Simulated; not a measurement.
## Magnetic state of EuSi3Rh from several starts: cost of one run

LDA with U = 6 eV on Eu f; plane-wave spin-polarised DFT, collinear, default PAW files, self-consistent single point. The cell holds 10 atoms.

The cell is doubled to 10 atoms to hold this order.

input.yaml reads:

```yaml
crystal:
  lattice:
    - [-2.10541279, 2.10541279, 4.94247854]
    - [2.10541279, -2.10541279, 4.94247854]
    - [4.21082558, 4.21082558, -9.88495708]
  atoms:
    - { symbol: Eu, position: [0.00259522, 0.00259522, 0.0], spin: 7.0 }
    - { symbol: Eu, position: [0.00259522, 0.00259522, 0.5], spin: -7.0 }
    - { symbol: Si, position: [0.41406473, 0.41406473, 0.0] }
    - { symbol: Si, position: [0.41406473, 0.41406473, 0.5] }
    - { symbol: Si, position: [0.26334815, 0.76334815, 0.25] }
    - { symbol: Si, position: [0.26334815, 0.76334815, 0.75] }
    - { symbol: Si, position: [0.76334815, 0.26334815, 0.25] }
    - { symbol: Si, position: [0.76334815, 0.26334815, 0.75] }
    - { symbol: Rh, position: [0.65464475, 0.65464475, 0.0] }
    - { symbol: Rh, position: [0.65464475, 0.65464475, 0.5] }
magnetization:
  spin_polarized: true
kpoints:
  mp_grid: { grid: [12, 12, 6] }
hamiltonian:
  xc: lda
  hubbard: { sites: [{ species: Eu, l: f, u_eff: 6.0 }] }
scf:
  occupations: { method: fermi_dirac, width: 0.05 }
  lower_state_search: "off"
checkpoint:
  write: ground.run
  compress: false
  write_wavefunctions: false
  write_every: 100000
```

Started as:

```
dft run input.yaml --threads 4 --pin off --max-ram 8192MiB --backend cpu --events-out ev --progress --plain --runs-dir out
```

The cutoff in use is 420 eV. For reference, a run of the same kind (10 atoms, 242 k-points, 64 bands, 3,389 plane waves and two spins; 14 SCF cycles) took 2.4 min and 3.8 GiB on the same hardware.

**Question.** How long does this run take on 4 threads of Intel Xeon at 2.70GHz, shared host, and how much memory does it need?

A cutoff of 420 eV is a sphere of radius 10.5 Å⁻¹, so a cell of 175 Å³ holds about V·G³/6π² = 3,425 plane waves. Symmetry cuts the 12×12×6 mesh from 864 to 154 points. The run has 154 k-points, 64 bands, 3,407 plane waves and two spins. Taking the work of a cycle as k-points × spins × bands × plane waves, that is 0.64 times the reference, or 91 s at the reference's 14 cycles. The run needed as many. One copy of the wavefunctions takes 1 GiB at 16 bytes a coefficient, against 1.6 GiB in the reference; grids, projectors and work arrays come on top. Measured: about 69 s, with a peak of 2.6 GiB. The run was quicker than this simple count says.

[Logs and program files are shortened in this print: banners, set-up blocks, solver, clock and traceback lines can be left out without a mark of their own.]

[Logs are printed without paths, hosts, clocks, repeated set-up lines and the standing remarks that a program may print on its own settings, such as how far it seeks lower states.]

[Hosts, paths, dates, database ids (printed as entryN), source tags and the programs' standing remarks are cut or masked in the printed files.]

[Where a cell is said to come from a database of computed structures, the database is the Materials Project.]
